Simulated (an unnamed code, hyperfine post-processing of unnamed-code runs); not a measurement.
# Fermi-contact shifts in LiFePO4, part 2 of 2

Aim: the shifts that the unpaired electrons of Fe give to the NMR lines of 7Li, 31P and 17O in LiFePO4 at 298 K.

DFT, PBEsol+U, plane-wave PAW, default files, collinear spin, scalar-relativistic.

So far. Step 2 (All moments parallel): Spin density in the ac plane at fractional y = 0.125, with atoms of Fe and P and O within 0.2 Å of it.

## Step 3: One ion reversed at a time

Above the ordering point the moments are not free: their couplings set the Weiss constant, which scales every shift. Reversing one ion measures these couplings, and shows at once how much of each shift that ion sends.

File input.yaml:

```yaml
crystal:
  lattice:
    - [7.5609382238, -2.8447340116, 0.0]
    - [7.5609382238, 2.8447340116, 0.0]
    - [-4.6362409769, 0.0, 6.972996607]
  atoms:
    - { symbol: Fe, position: [0.374985096, 0.374985096, 0.5545181825], spin: -3.3 }
    - { symbol: Fe, position: [0.625014904, 0.625014904, 0.4454818175], spin: 3.3 }
    - { symbol: Fe, position: [0.875048893, 0.875048893, 0.0545970343], spin: 3.3 }
    - { symbol: Fe, position: [0.124951107, 0.124951107, 0.9454029657], spin: 3.3 }
    - { symbol: P, position: [0.6250120169, 0.6250120169, 0.7701869044] }
    - { symbol: P, position: [0.1249755016, 0.1249755016, 0.2700991586] }
    - { symbol: P, position: [0.3749879831, 0.3749879831, 0.2298130956] }
    - { symbol: P, position: [0.8750244984, 0.8750244984, 0.7299008414] }
    - { symbol: O, position: [0.5251641066, 0.5251641066, 0.779103886] }
    - { symbol: O, position: [0.0251376292, 0.0251376292, 0.2790434725] }
    - { symbol: O, position: [0.7248540244, 0.7248540244, 0.9787991768] }
    - { symbol: O, position: [0.224820544, 0.224820544, 0.4786982537] }
    - { symbol: O, position: [0.2751459756, 0.2751459756, 0.0212008232] }
    - { symbol: O, position: [0.775179456, 0.775179456, 0.5213017463] }
    - { symbol: O, position: [0.4748358934, 0.4748358934, 0.220896114] }
    - { symbol: O, position: [0.9748623708, 0.9748623708, 0.7209565275] }
    - { symbol: O, position: [0.0938892668, 0.6561605001, 0.8424821132] }
    - { symbol: O, position: [0.5938469258, 0.1561138926, 0.3423750126] }
    - { symbol: O, position: [0.3438394999, 0.9061107332, 0.1575178868] }
    - { symbol: O, position: [0.8438861074, 0.4061530742, 0.6576249874] }
    - { symbol: O, position: [0.6561605001, 0.0938892668, 0.8424821132] }
    - { symbol: O, position: [0.1561138926, 0.5938469258, 0.3423750126] }
    - { symbol: O, position: [0.9061107332, 0.3438394999, 0.1575178868] }
    - { symbol: O, position: [0.4061530742, 0.8438861074, 0.6576249874] }
    - { symbol: Li, position: [0.5, 0.5, 0.0] }
    - { symbol: Li, position: [0.0, 0.0, 0.5] }
    - { symbol: Li, position: [0.7499794314, 0.7499794314, 0.2500248797] }
    - { symbol: Li, position: [0.2500205686, 0.2500205686, 0.7499751203] }
magnetization:
  spin_polarized: true
kpoints:
  mp_grid: { grid: [5, 5, 4] }
scf:
  lower_state_search: "off"
  occupations: { method: fermi_dirac, width: 0.02 }
hamiltonian:
  xc: pbesol
  hubbard: [{ species: Fe, l: d, u_eff: 4 }]
output:
  efg:
    contact_densities: true
    quadrupole_moments_barn: { O: -0.02558, Li: -0.0401 }
  forces: false
```

On the command line:

```sh
$ dft run input.yaml --threads 8 --pin off --max-ram 16384MiB --backend cpu --events-out ev --progress --plain --runs-dir out
```

Log:

```text
[a pick of lines, long numbers rounded; other set-up, energy and force rows are left out]
[...]
atom   1  Fe V_zz =   +12.081984   η = 0.2380   by run symmetry: allowed
[...]
atom   2  Fe V_zz =   +12.094192   η = 0.2358   by run symmetry: allowed
[...]
atom   3  Fe V_zz =   +12.034954   η = 0.2595   by run symmetry: allowed
[...]
atom   4  Fe V_zz =   +12.086939   η = 0.2354   by run symmetry: allowed
[...]
atom   5  P  V_zz =    +0.303198   η = 0.6713   by run symmetry: allowed
[...]
atom   6  P  V_zz =    +0.302921   η = 0.6808   by run symmetry: allowed
[...]
atom   7  P  V_zz =    +0.301686   η = 0.6157   by run symmetry: allowed
[...]
atom   8  P  V_zz =    +0.303085   η = 0.6262   by run symmetry: allowed
[...]
atom   9  O  V_zz =    +9.301134   η = 0.4280   by run symmetry: allowed   C_q = -5.7530 MHz
[...]
atom  14  O  V_zz =    +9.312354   η = 0.4289   by run symmetry: allowed   C_q = -5.7599 MHz
[...]
atom  15  O  V_zz =    +9.306079   η = 0.4286   by run symmetry: allowed   C_q = -5.7560 MHz
[...]
atom  16  O  V_zz =    +9.308369   η = 0.4296   by run symmetry: allowed   C_q = -5.7574 MHz
[...]
atom  21  O  V_zz =    +7.188748   η = 0.7039   by run symmetry: allowed   C_q = -4.4464 MHz
[...]
atom  22  O  V_zz =    +7.173594   η = 0.7102   by run symmetry: allowed   C_q = -4.4370 MHz
[...]
atom  23  O  V_zz =    +7.216666   η = 0.6855   by run symmetry: allowed   C_q = -4.4637 MHz
[...]
atom  24  O  V_zz =    +7.215004   η = 0.6858   by run symmetry: allowed   C_q = -4.4626 MHz
[...]
atom  25  Li V_zz =    +0.084792   η = 0.5769   by run symmetry: allowed   C_q = -0.0822 MHz
[...]
atom  26  Li V_zz =    +0.084731   η = 0.5797   by run symmetry: allowed   C_q = -0.0822 MHz
[...]
atom  27  Li V_zz =    +0.084941   η = 0.5802   by run symmetry: allowed   C_q = -0.0824 MHz
[...]
atom  28  Li V_zz =    +0.084698   η = 0.5771   by run symmetry: allowed   C_q = -0.0821 MHz
[...]
Occupation matrices written to <dir>
```

Wall time 42 s (8 threads of Intel Xeon 6975P-C (Granite Rapids), shared host); peak memory 3.4 GiB; 5.4 min of CPU time.

The parallel state has -30550.4257 eV at zero smearing. Each flip reverses one ion with all its periodic images. It gives an energy and, by half the change of the contact field, the share of that set of ions in each shift at 298 K (ppm; atoms of one site can get unlike shares):

```
atom reversed  energy (eV)  change (meV)         Li                          P                      O(1)                      O(2)
          Fe1  -30550.4606         -34.9  -16 / 9.1         -1960 / -97 / 3230  -440 / 296 / 1170 / 7350  219 / 220 / 2480 / 10300
          Fe3  -30550.4606         -34.9  -16 / 9.2  -1960 / -97 / 3230 / 3240    -441 to 7360, 7 values        220 / 2490 / 10300
```

In mean-field theory Θ = ΔE (S + 1) / (6 S k_B), as a plain mean over the flips, not weighted by how often each ion occurs: Θ = -101 K. Couplings between an ion and its own images are missing, but in this cell they lie beyond the nearest magnetic neighbours. Θ = 0 is used for the shifts.

## Step 4: The ladder of functionals

Spin transfer to the ligands hangs on how far the functional delocalises the open shell, so other levels show how much the fields depend on it.

Contact fields (T) with all moments parallel; times on 8 threads of Intel Xeon 6975P-C (Granite Rapids), shared host.

```
            level  moment (μB)  time        Li      P  O(1)  O(2)
PBEsol +U Fe 4 eV        16.00  24 s  -0.00296  0.976  1.85  2.94
 LDA +U Fe 5.3 eV        16.00  25 s  -0.00358  0.786  1.46  2.61
           PBEsol        16.00  20 s    4.2e-4  0.662  2.37  3.71
```

## Step 5: From fields to shifts

The shift is δ = B · g μB (S + 1) / (3 k_B (T − Θ)) with g = 2; at 298 K and Θ = 0 K one tesla gives 4508 ppm. The anisotropy is a sum over point dipoles on the Fe ions, scaled alike; on atoms bound to Fe, spin in their own p shell adds an anisotropy that this leaves out.

```
site  nucleus  δ_iso (ppm)  with the calculated Θ  reduced anisotropy (ppm)  asymmetry
  Li      7Li          -13                  -10.0                       867       0.93
   P      31P         4400                   3280                      -508       0.53
O(1)      17O         8360                   6240                      3610       0.37
O(2)      17O        13200                   9880                      3690       0.14
```

The reduced anisotropy is δ_zz − δ_iso, with zz the principal value farthest from δ_iso. The Weiss constant adds its own doubt: exchange couplings from semilocal functionals with a U can miss even their sign, and a Θ lower by 100 K would lower every shift by 25 %.

7Li MAS at 11.7 T (193.6 MHz), 40 kHz, 298 K; contact and dipolar shift alone, no orbital or quadrupolar part; lines under 1.5 % of the strongest are left out. NMR lines, with heights relative to the strongest:

```
position (ppm)      label  intensity
       -1046.3      Li -5        4.6
        -839.7      Li -4         17
        -633.1      Li -3         48
        -426.5      Li -2         73
        -220.0      Li -1        100
         -13.4  Li centre         89
         193.2      Li +1         88
         399.8      Li +2         68
         606.4      Li +3         50
         813.0      Li +4         19
        1019.6      Li +5        5.5
```

31P MAS at 11.7 T (201.8 MHz), 40 kHz, 298 K; contact and dipolar shift alone, no orbital or quadrupolar part; lines under 1.5 % of the strongest are left out. Lines of the NMR spectrum (strongest = 100):

```
position (ppm)     label  intensity
        3804.1      P -3        5.8
        4002.2      P -2         26
        4200.4      P -1         47
        4398.6  P centre        100
        4596.8      P +1         81
        4794.9      P +2         15
        4993.1      P +3        3.0
```

## Step 6: Results

| Quantity | Value |
| --- | --- |
| spin of Fe | 2.00 |
| Weiss constant, mean field (rough, not used) | -101 K |
| 7Li contact shift at 298 K, Θ = 0 K | -13 ppm |
| 31P contact shift at 298 K, Θ = 0 K | 4400 ppm |
| 17O contact shift at 298 K, Θ = 0 K | 8360, 13200 ppm |

At 298 K the Fe moments shift 7Li on Li by -13 ppm, 31P on P by 4400 ppm, 17O on O(1) by 8360 ppm and 17O on O(2) by 13200 ppm, scaled with a pure Curie law. No measured Weiss constant is at hand, and the one from single flips is too rough to scale with, so the shifts are given for a pure Curie law; each 30 K of Θ would move them by about 10 %. The calculated Θ of -101 K would multiply them by 0.75. Over the levels shown that keep the moment, the field at Li runs from -0.00358 T (LDA +U Fe 5.3 eV) to 4.2e-4 T (PBEsol); among the sites in the table it changes sign at Li. On Li the levels differ even in sign, so neither size nor sign of that shift is settled. 1 further run of this session (trial settings, or flips that did not finish) is not shown. The shift of Li is negative: the spin density at the nucleus is opposite to the Fe moments, the mark of spin polarisation outweighing delocalisation. All this holds only well above the ordering temperature and the strongest exchange, neither of which is computed. The orbital (chemical) shift and the pseudocontact shift from g anisotropy are not included. The moment is taken as spin only; Fe in this state can carry an orbital part, which raises the real effective moment. For anions bound to the magnetic ion the point-dipole anisotropy lacks the spin in their own p orbitals, and their lines are broad and relax fast. The dipole sum is for a spherical crystallite; bulk susceptibility, which broadens real lines, and quadrupolar couplings are left out.

[Logs are printed without paths, hosts, clocks, repeated set-up lines and the standing remarks that a program may print on its own settings, such as how far it seeks lower states.]

[Hosts, paths, dates, database ids (printed as entryN), source tags and the programs' standing remarks are cut or masked in the printed files.]
